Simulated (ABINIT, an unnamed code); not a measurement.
# TlCl (Pm-3m): zone-centre phonons, part 2 of 2

Which modes does TlCl (Pm-3m) have at the zone centre?

ABINIT 10.8.3; DFT LDA, scalar-relativistic, plane waves, PseudoDojo norm-conserving pseudopotentials.

So far. Step 5 (Zone-centre response): The acoustic modes at Γ come out as far as 0.4 cm⁻¹ from zero, where they should vanish, a small numerical error; the Born charges miss their sum rule by 0.0026 e, which is good. The relaxed cell has a = 3.693 Å (conventional setting).

The database entry behind the starting cell differs from later determinations by our own check (0.1 to 0.3 % short, probably kX units), so it need not match the best structure at ambient conditions.

### Step 6. Modes with the sum rule

anaddb reads the merged derivatives, imposes the acoustic sum rule and charge neutrality, and adds the LO-TO term along chosen directions.

The input, anaddb.abi:

```
ddb_filepath "gamma_DDB"
output_file "anaddb.abo"
outdata_prefix "anaddb"
asr 1
chneut 1
enunit 2
eivec 1
nph1l 1
qph1l 0.0 0.0 0.0 1.0
dieflag 1
nph2l 3
qph2l 
    1.0 0.0 0.0 0.0
    0.0 0.0 1.0 0.0
    1.0 1.0 1.0 0.0
```

The input, mrgddb.in:

```
gamma_DDB
merged
2
dfpt_gammao_DS2_DDB
gso_DDB
```

On the command line:

```
mrgddb < mrgddb.in > mrgddb.log
OMP_NUM_THREADS=1 anaddb anaddb.abi > anaddb.log
```

anaddb.abo, the main output file:

```text
[banners, grids, parts of the stress and lines that vanish by symmetry left out]
-outvars_anaddb: echo values of input variables ----------------------

 Flags :
[...]
Dielectric Tensor and Effective Charges
[...]
Effective charge tensors after
[...]
Phonon wavevector (reduced coordinates) :  0.00000  0.00000  0.00000
 Phonon energies in Hartree :
[...]
Phonon energies in meV     :
-  0.000000E+00  0.000000E+00  0.000000E+00  8.122749E+00  8.122749E+00
-  8.122749E+00
 Phonon frequencies in cm-1    :
-  0.000000E+00  0.000000E+00  0.000000E+00  6.551439E+01  6.551439E+01
-  6.551439E+01
 Phonon frequencies in Thz     :
-  0.000000E+00  0.000000E+00  0.000000E+00  1.964072E+00  1.964072E+00
-  1.964072E+00
 Phonon energies in Kelvin  :
-  0.000000E+00  0.000000E+00  0.000000E+00  9.426059E+01  9.426059E+01
-  9.426059E+01
[...]
-  1  0.00000000E+00  0.00000000E+00  1.51238614E-03
-     0.00000000E+00  0.00000000E+00  0.00000000E+00
-  2  0.00000000E+00  0.00000000E+00  1.51238789E-03
-     0.00000000E+00  0.00000000E+00  0.00000000E+00
[...]
-  1  0.00000000E+00  1.51238614E-03  0.00000000E+00
-     0.00000000E+00  0.00000000E+00  0.00000000E+00
-  2  0.00000000E+00  1.51238789E-03  0.00000000E+00
-     0.00000000E+00  0.00000000E+00  0.00000000E+00
[...]
-  1  1.51238614E-03  0.00000000E+00  0.00000000E+00
-     0.00000000E+00  0.00000000E+00  0.00000000E+00
-  2  1.51238789E-03  0.00000000E+00  0.00000000E+00
-     0.00000000E+00  0.00000000E+00  0.00000000E+00
[...]
-  1  0.00000000E+00  0.00000000E+00 -6.29890627E-04
-     0.00000000E+00  0.00000000E+00  0.00000000E+00
-  2  0.00000000E+00  0.00000000E+00  3.63128833E-03
-     0.00000000E+00  0.00000000E+00  0.00000000E+00
[...]
-  1  0.00000000E+00 -6.29890627E-04  0.00000000E+00
-     0.00000000E+00  0.00000000E+00  0.00000000E+00
-  2  0.00000000E+00  3.63128833E-03  0.00000000E+00
-     0.00000000E+00  0.00000000E+00  0.00000000E+00
[...]
-  1  6.29890627E-04  0.00000000E+00  0.00000000E+00
-     0.00000000E+00  0.00000000E+00  0.00000000E+00
-  2 -3.63128833E-03  0.00000000E+00  0.00000000E+00
-     0.00000000E+00  0.00000000E+00  0.00000000E+00
[...]
-     1          0.000000    -0.000000    -0.000002     0.000002
-     2         -0.000000    -0.000002     0.000000     0.000002
-     3         -0.000002     0.000000    -0.000000     0.000002
-     4         -0.000000     0.000003    -2.502913     2.502913
-     5          0.000000    -2.502913    -0.000003     2.502913
-     6          2.502913     0.000000     0.000000     2.502913
[...]
-   1     Real    0.0000E+00  0.0000E+00  0.0000E+00  0.0000E+00  0.0000E+00  0.0000E+00  0.0000E+00
[...]
-   2     Real    0.0000E+00  0.0000E+00  0.0000E+00  0.0000E+00  0.0000E+00  0.0000E+00  0.0000E+00
[...]
-   3     Real    0.0000E+00  0.0000E+00  0.0000E+00  0.0000E+00  0.0000E+00  0.0000E+00  0.0000E+00
[...]
-   4     Real    0.0000E+00  0.0000E+00  8.5092E-05  0.0000E+00  0.0000E+00 -1.0421E-10  8.5092E-05
[...]
-   5     Real    0.0000E+00  8.5092E-05  0.0000E+00 -1.5336E-11  0.0000E+00  1.0421E-10  8.5092E-05
[...]
-   6     Real    8.5092E-05  0.0000E+00  0.0000E+00  1.5336E-11  0.0000E+00  0.0000E+00  8.5092E-05
[...]
Phonon at Gamma, with non-analyticity in the
[...]
Phonon energies in Hartree :
[...]
Phonon energies in meV     :
-  0.000000E+00  0.000000E+00  0.000000E+00  8.122749E+00  8.122749E+00
-  2.090215E+01
 Phonon frequencies in cm-1    :
-  0.000000E+00  0.000000E+00  0.000000E+00  6.551439E+01  6.551439E+01
-  1.685872E+02
 Phonon frequencies in Thz     :
-  0.000000E+00  0.000000E+00  0.000000E+00  1.964072E+00  1.964072E+00
-  5.054116E+00
 Phonon energies in Kelvin  :
-  0.000000E+00  0.000000E+00  0.000000E+00  9.426059E+01  9.426059E+01
-  2.425593E+02
[...]
-  1  0.00000000E+00  0.00000000E+00  1.51238614E-03
-     0.00000000E+00  0.00000000E+00  0.00000000E+00
-  2  0.00000000E+00  0.00000000E+00  1.51238789E-03
-     0.00000000E+00  0.00000000E+00  0.00000000E+00
[...]
Phonon at Gamma, with non-analyticity in the
[...]
Phonon energies in Hartree :
[...]
Phonon energies in meV     :
-  0.000000E+00  0.000000E+00  0.000000E+00  8.122749E+00  8.122749E+00
-  2.090215E+01
 Phonon frequencies in cm-1    :
-  0.000000E+00  0.000000E+00  0.000000E+00  6.551439E+01  6.551439E+01
-  1.685872E+02
 Phonon frequencies in Thz     :
-  0.000000E+00  0.000000E+00  0.000000E+00  1.964072E+00  1.964072E+00
-  5.054116E+00
 Phonon energies in Kelvin  :
-  0.000000E+00  0.000000E+00  0.000000E+00  9.426059E+01  9.426059E+01
-  2.425593E+02
[...]
Phonon at Gamma, with non-analyticity in the
[...]
Phonon energies in Hartree :
[...]
Phonon energies in meV     :
-  0.000000E+00  0.000000E+00  0.000000E+00  8.122749E+00  8.122749E+00
-  2.090215E+01
 Phonon frequencies in cm-1    :
-  0.000000E+00  0.000000E+00  0.000000E+00  6.551439E+01  6.551439E+01
-  1.685872E+02
 Phonon frequencies in Thz     :
-  0.000000E+00  0.000000E+00  0.000000E+00  1.964072E+00  1.964072E+00
-  5.054116E+00
 Phonon energies in Kelvin  :
-  0.000000E+00  0.000000E+00  0.000000E+00  9.426059E+01  9.426059E+01
-  2.425593E+02
[...]
-  1  1.17861920E-06 -1.51238168E-03 -3.51104335E-06
-     0.00000000E+00  0.00000000E+00  0.00000000E+00
-  2  1.17911742E-06 -1.51238293E-03 -3.51055056E-06
-     0.00000000E+00  0.00000000E+00  0.00000000E+00
[...]
-  1  1.51238550E-03  1.17672112E-06  8.82241097E-07
-     0.00000000E+00  0.00000000E+00  0.00000000E+00
-  2  1.51238675E-03  1.17622571E-06  8.81745350E-07
-     0.00000000E+00  0.00000000E+00  0.00000000E+00
[...]
-  1  6.66983709E-05  4.08289351E-04 -4.74987722E-04
-     0.00000000E+00  0.00000000E+00  0.00000000E+00
-  2 -3.84512811E-04 -2.35376793E-03  2.73828074E-03
-     0.00000000E+00  0.00000000E+00  0.00000000E+00
[...]
-  1  5.09960256E-04 -3.12742611E-04 -1.97217644E-04
-     0.00000000E+00  0.00000000E+00  0.00000000E+00
-  2 -2.93989567E-03  1.80294570E-03  1.13694997E-03
-     0.00000000E+00  0.00000000E+00  0.00000000E+00
[...]
Direction                     Dielectric constant
[...]
0.00000   0.00000   1.00000     41.59442549
   1.00000   1.00000   1.00000     41.59442549
-
```

This step gave:

```
highest optical zone-centre mode (no LO-TO term) : 65.51 cm⁻¹
lowest optical zone-centre mode                  : 65.51 cm⁻¹
mean static dielectric constant                  : 41.59
highest mode moved by the LO-TO term             : 168.6 cm⁻¹
```

No LO-TO term; unit eigenvectors of the mass-weighted matrix, from anaddb's displacements. Modes at Γ, with each element's share of the kinetic energy:

| mode | frequency (cm⁻¹) | symmetry | Tl % | Cl % |
| --- | --- | --- | --- | --- |
| 1 | 0.0 | acoustic | 85 | 15 |
| 2 | 0.0 | acoustic | 85 | 15 |
| 3 | 0.0 | acoustic | 85 | 15 |
| 4 | 65.5 | T1u | 15 | 85 |
| 5 | 65.5 | T1u | 15 | 85 |
| 6 | 65.5 | T1u | 15 | 85 |

Displacements in mode 4 (65.5 cm⁻¹), the largest set to 1:
```
Tl1  0.00  0.00 -0.17
Cl2  0.00  0.00  1.00
```

Trace of the oscillator strength, degenerate modes summed. Infrared lines, with heights relative to the strongest:

| position (cm⁻¹) | lines merged | IR intensity, relative |
| --- | --- | --- |
| 66 | 3 | 100 |

Static dielectric tensor (ions relaxed, fixed cell):

```
41.59  0.00  0.00
 0.00 41.59  0.00
 0.00  0.00 41.59
```

The rule moves no optical mode by more than 0.1 cm⁻¹.

### Step 7. The same in the unnamed code

The same cell goes through another code at the same cutoff. The files are of one family, but the unnamed code's library holds files of its own making for some heavy elements, so those for Tl may differ. Its k mesh is centred on Γ.

This step: DFT LDA, scalar-relativistic, plane waves, norm-conserving pseudopotentials of its library (PseudoDojo's, some remade) (unnamed code).

The input, input.yaml:

```yaml
crystal:
  lattice:
    - [3.6927844733, 0.0, 0.0]
    - [0.0, 3.6927844733, 0.0]
    - [0.0, 0.0, 3.6927844733]
  atoms:
    - { symbol: Tl, position: [0.0, 0.0, 0.0] }
    - { symbol: Cl, position: [0.5, 0.5, 0.5] }
kpoints:
  mp_grid: { grid: [8, 8, 8] }
hamiltonian:
  xc: lda
  pseudopotentials: { kind: nc, accuracy: standard }
scf:
  occupations: { method: fixed }
output:
  eigenvalues: true
basis:
  ecutwfc: 734.707
phonons:
  method: dfpt
  dielectric: true
  rigid_motions: translations
```

On the command line:

```
dft run input.yaml --threads 2 --pin off --max-ram 4096MiB --backend cpu --events-out ev --progress --plain --runs-dir out
```

The program printed:

```text
Warning: basis.ecutwfc = 734.707 eV is below the records' recommended 843.552974 eV, and the density's cutoff is lower with it unless basis.ecutrho_ratio is high enough to keep the records' density cutoff: compare with a run at a higher cutoff
Engine: dft, aarch64-unknown-linux-gnu
Pseudopotentials: kind: nc
Pseudopotential: Tl, nc, valence charge 13, recommended cutoff 843.552974 eV (normal), Tl.nc.paw (PseudoDojo's, or run here from an input of PseudoDojo's; its table is named by hamiltonian.pseudopotentials.accuracy)
Pseudopotential: Cl, nc, valence charge 7, recommended cutoff 761.918815 eV (normal), Cl.nc.paw (PseudoDojo's, or run here from an input of PseudoDojo's; its table is named by hamiltonian.pseudopotentials.accuracy)
Functional definition: SPW92
  exchange = slater_x
  correlation = pw_c
Crystal: 2 atoms, lattice volume = 50.357 Å³
Basis set: ecut = 734.707 eV, 2301 PW (Γ), exchange–correlation on 72×72×72 points (8 copies of the dense FFT grid, shifted against one another)
Bands: 14, of which v1, the nominal top of the filled ones, is band 10 counted from 1 (9 counted from 0)
Symmetry: 48 space group operations
k-points: 75 of 512 (irreducible under 8 space group operations, time reversal used)
Non-local potential: Tl, projectors of the file, l = 0: 2, l = 1: 2, l = 2: 2
Non-local potential: Cl, projectors of the file, l = 0: 2, l = 1: 2, l = 2: 2
Initial density: superposition of atomic densities (chi_scale 0.1, normalization cell, long waves kept (reshape's long-wave potential 0.00 eV rms))
Initial wavefunctions: pseudopotential atomic-orbital guess
Functional: x = slater, c = lda
SCF iter   1: F=—  HF=-2099.855540 eV  |F-HF|=—  |Δ(HF+E_count)|=         —  Δρ=4.82e-2  dr2=2.07e0  ethr=3.10e-3  ⟨swp⟩=4.8  Hψ=5455  notcnv=0  defer=138
preconditioner: auto → none  [insulator: Δε(μ)=0.935 eV  Ē_g=14.154 eV  n_scr=6 (ndim 8)  ℏωp=23.4 eV  f_vac=0.000  ε∞_Penn≈3.7]
SCF iter   2: F=—  HF=-2099.205953 eV  |F-HF|=—  |Δ(HF+E_count)|=   6.50e-1  Δρ=1.79e-2  dr2=2.56e-1  ethr=3.10e-3  ⟨swp⟩=3.0  Hψ=2797  notcnv=0  defer=124
SCF iter   3: F=—  HF=-2099.121261 eV  |F-HF|=—  |Δ(HF+E_count)|=   8.47e-2  Δρ=3.85e-3  dr2=5.33e-3  ethr=1.28e-3  ⟨swp⟩=2.5  Hψ=2034  notcnv=0  defer=141
SCF iter   4: F=—  HF=-2099.119838 eV  |F-HF|=—  |Δ(HF+E_count)|=   1.42e-3  Δρ=1.02e-3  dr2=3.29e-4  ethr=2.67e-5  ⟨swp⟩=2.8  Hψ=1952  notcnv=0  defer=142
SCF iter   5: F=—  HF=-2099.119782 eV  |F-HF|=—  |Δ(HF+E_count)|=   5.64e-5  Δρ=9.70e-5  dr2=3.57e-6  ethr=1.65e-6  ⟨swp⟩=2.7  Hψ=1642  notcnv=0  defer=140
SCF iter   6: F=—  HF=-2099.119781 eV  |F-HF|=—  |Δ(HF+E_count)|=   3.90e-7  Δρ=1.57e-5  dr2=1.31e-7  ethr=1.79e-8  ⟨swp⟩=2.1  Hψ=1694  notcnv=0  defer=107
SCF iter   7: F=—  HF=-2099.119783 eV  |F-HF|=—  |Δ(HF+E_count)|=   1.90e-6  Δρ=8.39e-6  dr2=5.59e-8  ethr=6.55e-10  ⟨swp⟩=2.0  Hψ=1799  notcnv=0  defer=43
SCF iter   8: F=—  HF=-2099.119783 eV  |F-HF|=—  |Δ(HF+E_count)|=   1.67e-8  Δρ=3.04e-6  dr2=8.12e-9  ethr=2.80e-10  ⟨swp⟩=2.1  Hψ=1596  notcnv=0  defer=43
SCF iter   9: F=—  HF=-2099.119783 eV  |F-HF|=—  |Δ(HF+E_count)|=   2.75e-9  Δρ=5.59e-7  dr2=3.14e-10  ethr=4.06e-11  ⟨swp⟩=2.4  Hψ=1442  notcnv=0  defer=42
SCF iter  10: F=-2099.119783 eV  HF=-2099.119783 eV  |F-HF|=1.82e-12  |Δ(HF+E_count)|=  1.00e-10  Δρ=6.03e-8  dr2=2.62e-12  ethr=1.00e-12  ⟨swp⟩=11.1  Hψ=8462  notcnv=0
SCF 1 converged in 10 iterations: F = -2099.119783 eV  dr2 = 2.62e-12
DFPT response loops at Γ: preconditioner auto → none (the input reference at scf.mixing.eps_inf says where Resta's filter doesn't serve); β = 0.50; Broyden in place of MSR1
── the response to a field inside a basis, on 10×10×10 k-points: an SCF that follows is theirs, and a resumed run solves both again ──
Bands: 11, of which v1, the nominal top of the filled ones, is band 10 counted from 1 (9 counted from 0)
k-points: 35
Initial density: handed on by an earlier stage of this run
Initial wavefunctions: pseudopotential atomic-orbital guess (no wavefunctions were taken with the density)
Eigensolver: Dense (35 Hₖ)
SCF iter   1: F=—  HF=-2099.119190 eV  |F-HF|=—  |Δ(HF+E_count)|=         —  Δρ=1.30e-4  dr2=1.16e-6  ethr=1.00e-1
preconditioner: auto → none  [insulator: Δε(μ)=1.868 eV  Ē_g=11.140 eV  n_scr=6 (ndim 8)  ℏωp=23.4 eV  f_vac=0.000  ε∞_Penn≈5.4]
SCF iter   2: F=—  HF=-2099.119190 eV  |F-HF|=—  |Δ(HF+E_count)|=   4.34e-7  Δρ=6.46e-5  dr2=2.12e-7  ethr=5.80e-9
SCF iter   3: F=-2099.119190 eV  HF=-2099.119190 eV  |F-HF|=1.28e-8  |Δ(HF+E_count)|=   2.03e-7  Δρ=1.36e-5  dr2=3.26e-8  ethr=1.06e-9
SCF 1 converged in 3 iterations: F = -2099.119190 eV  dr2 = 3.26e-8
DFPT response loops at Γ: mixed as the last ones told, above
WARN: field response: ε∞ stands inside a basis, on 10×10×10 points; the force constants stand on the 8×8×8 k-mesh, whose period is 10.30 times the interband length at k = (0.0000, 0.0000, -0.5000), direct gap 1.572 eV, under 14: take them and everything formed from them as unconverged, and compare with a denser kpoints.mp_grid
SCF converged after 10 iterations
Free energy (F): -2099.119783 eV
Harris-Foulkes:  -2099.119783 eV  (|F-HF|=1.82e-12)
Internal energy: -2099.119783 eV  (E = F + TS)
E sigma→0 (E₀):  -2099.119783 eV
Fermi energy:    6.760416 eV
--- Per-component energies (eV) ---
  E_band       = -14.873392
  E_kinetic    = 1004.924400
  E_local      = -1098.228693  (includes V_loc(G=0)·N_el)
  E_nonlocal   = -224.609825
  E_hartree    = 346.235887
  E_xc         = -636.928487
  E_vxc        = -389.431033  (∫ρ·V_xc dr)
  E_ewald      = -1490.513066
  E_smearing   = -0.000000  (= −TS)
  E_closure    = 0.000000  (closes the sum)
  Σ components = -2099.119783   (vs F -2099.119783, Δ=0.00e0)
--- Band table (eV; the first three rows and the last of 75) ---
  k-point 0: bands = [... 6 lower, 1.7538, 4.6866, 4.6866, 4.6866, 14.0435, 14.0435, 14.8334, 14.8334]
  k-point 1: bands = [... 6 lower, 1.5221, 4.7652, 4.7652, 4.8786, 12.9319, 14.1286, 14.5631, 14.5631]
  k-point 2: bands = [... 6 lower, 1.0274, 4.9630, 4.9630, 5.3880, 11.0713, 13.9357, 13.9357, 14.3667]
  k-point 74: bands = [... 6 lower, 4.1679, 4.1679, 4.1679, 4.5515, 8.6114, 8.6114, 8.6114, 19.9979]
--- Phonons (Γ-DFPT): 2 representative perturbations + reference, on 75 of 512 k-points (Σ response iterations 6) ---
  k mesh reduced under 8 symmetry operations, with k and −k counted as one. Each operation leaves every solved perturbation unchanged. A smaller set is not considered because the run solves the response to a homogeneous field
  ASR residual: 7.188e-5 → 0.000e0 eV/Å²; symmetrization residual: 3.365e-6 eV/Å²
  ASR residual per site (eV/Å²): 7.19e-5 1.65e-5
  Γ frequencies (cm⁻¹): 0.00 0.00 0.00 65.38 65.38 65.38
  ε∞ (high-frequency dielectric tensor):
        6.317039     0.000000     0.000000
        0.000000     6.317039     0.000000
        0.000000     0.000000     6.317039
  ε⁰ (static dielectric tensor: ions relaxed, cell fixed):
       41.647551     0.000000    -0.000000
        0.000000    41.647551    -0.000000
       -0.000000    -0.000000    41.647551
  ε⁰ − ε∞ (ionic part):
       35.330512     0.000000    -0.000000
        0.000000    35.330512    -0.000000
       -0.000000    -0.000000    35.330512
  softest optical mode at Γ: 65.38 cm⁻¹; the repairs (sum rule, projections) moved no ω² at Γ by more than (0.53 cm⁻¹)²
  Born effective charges Z* (e; rows j = field, columns β = displacement):
    site 0:
         2.16074    0.00000    0.00000
        -0.00000    2.16074    0.00000
         0.00000   -0.00000    2.16074
    site 1:
        -2.16074   -0.00000    0.00000
         0.00000   -2.16074   -0.00000
         0.00000    0.00000   -2.16074
  Z* charge neutrality: 8.730e-4 e pre-enforcement
  solved inside a basis spanned on kpoints, on 10×10×10 k-points transformed towards the longest dipole: ε∞ is read to err by 1.9e-2, Z* by 1.4e-2 e (field_mesh: kpoints solves on kpoints); Z* is corrected for what the basis lacks
  optical modes at Γ without the LO–TO term, one row a degenerate level:
      ω (cm⁻¹)  modes    IR ((D/Å)²/amu)
         65.38      3            10.6964
  optical modes at Γ + LO–TO along q̂ = [1.0000, 0.0000, 0.0000]:
      ω (cm⁻¹)  modes    IR ((D/Å)²/amu)
         65.38      2             7.1309
        167.87      1             3.5655
  optical modes at Γ + LO–TO along q̂ = [0.0000, 1.0000, 0.0000]:
      ω (cm⁻¹)  modes    IR ((D/Å)²/amu)
         65.38      2             7.1309
        167.87      1             3.5655
  optical modes at Γ + LO–TO along q̂ = [0.0000, 0.0000, 1.0000]:
      ω (cm⁻¹)  modes    IR ((D/Å)²/amu)
         65.38      2             7.1309
        167.87      1             3.5655
```

The job ended after 59 s (2 threads; peak memory 0.62 GiB; 1.9 min of CPU time).

Read from the output:

```
sum-rule residual before enforcement             : 7.19e-5 eV/Å²
miss of the charge sum rule                      : 8.73e-4 e
estimated error of the dielectric tensor         : 0.01937
estimated error of the Born charges              : 0.01405 e
highest optical zone-centre mode (no LO-TO term) : 65.38 cm⁻¹
lowest optical zone-centre mode                  : 65.38 cm⁻¹
mean high-frequency dielectric constant          : 6.317
largest Born charge in size (third of the trace) : 2.161 e
mean static dielectric constant                  : 41.65
highest mode moved by the LO-TO term             : 167.9 cm⁻¹
```

Transverse modes. Infrared lines, with heights relative to the strongest:

| position (cm⁻¹) | label | IR intensity ((D/Å)²/amu), degenerate modes summed, relative |
| --- | --- | --- |
| 65 | T1u | 100 |

The log warns that the force constants on this k mesh are to be taken as unconverged.

### Step 8. The two compared: ABINIT PseudoDojo and the unnamed code, library NC

Numbers from this step:

* root-mean-square difference: 0.13 cm⁻¹
* largest difference: 0.13 cm⁻¹

Frequencies side by side, by row:

| q (reciprocal lattice) | mode | ABINIT PseudoDojo (cm⁻¹) | unnamed code, library NC (cm⁻¹) |
| --- | --- | --- | --- |
| 0 0 0 | 1 | 0 | 0 |
| 0 0 0 | 2 | 0 | 0 |
| 0 0 0 | 3 | 0 | 0 |
| 0 0 0 | 4 | 65.51 | 65.38 |
| 0 0 0 | 5 | 65.51 | 65.38 |
| 0 0 0 | 6 | 65.51 | 65.38 |

The two runs side by side. Further quantities:

| quantity | ABINIT PseudoDojo | unnamed code, library NC |
| --- | --- | --- |
| mean ε∞ | 6.281 | 6.317 |
| largest Born charge in size (e; the first before, the second after the charge sum rule) | 2.166 | 2.161 |
| summed IR intensity ((D/Å)²/amu) | 10.74 | 10.7 |

At the zone centre the largest difference (acoustic modes at Γ apart) is 0.2 % of the highest mode.

### Step 9. Summary of results

* space group after relaxation: Pm-3m
* volume per atom: 25.2 Å³
* highest optical zone-centre mode (no LO-TO term): 65.5 cm⁻¹
* highest mode moved by the LO-TO term: 168.6 cm⁻¹
* mean high-frequency dielectric constant: 6.28
* largest Born charge in size (third of the trace): 2.17 e
* mean static dielectric constant: 41.6
* imaginary optical modes at the zone centre (no q mesh in this session): none
* largest difference from the unnamed code, library NC: 0.13 cm⁻¹

**Reading.** At the LDA level the optical modes of TlCl (Pm-3m) at the zone centre (no LO-TO term) lie at 66 cm⁻¹. Along the directions run, the highest mode that the macroscopic field moves lies at 169 cm⁻¹. Lattice motion raises the mean dielectric constant from 6.281 to 41.59. The Born charge of Tl is 2.166 e against a formal charge of +1: displacements drive charge along the bonds, a mark of mixed ionic and covalent bonding and of large LO-TO splittings. The Lyddane-Sachs-Teller relation holds: (ωLO/ωTO)² is 6.62 and ε₀/ε∞ is 6.62. ABINIT PseudoDojo and the unnamed code, library NC agree to 0.13 cm⁻¹ (0.2 % of the highest mode compared) on all solved modes but the acoustic ones at Γ, without the LO-TO term. These are harmonic frequencies at zero temperature: anharmonic shifts and linewidths and thermal expansion are left out. Spin-orbit coupling is left out, which can matter for the heavy elements here. The unnamed code warns that the cutoff lies 13 % under the one recommended for these files; agreement at one cutoff is not convergence. The unnamed code's log warns that force constants on this k mesh are to be taken as unconverged.

[Host names and launcher messages were left out of these logs when they were recorded.]

[Logs are printed without paths, hosts, clocks, repeated set-up lines and the standing remarks that a program may print on its own settings, such as how far it seeks lower states.]

[Hosts, paths, dates, database ids (printed as entryN), source tags and the programs' standing remarks are cut or masked in the printed files.]
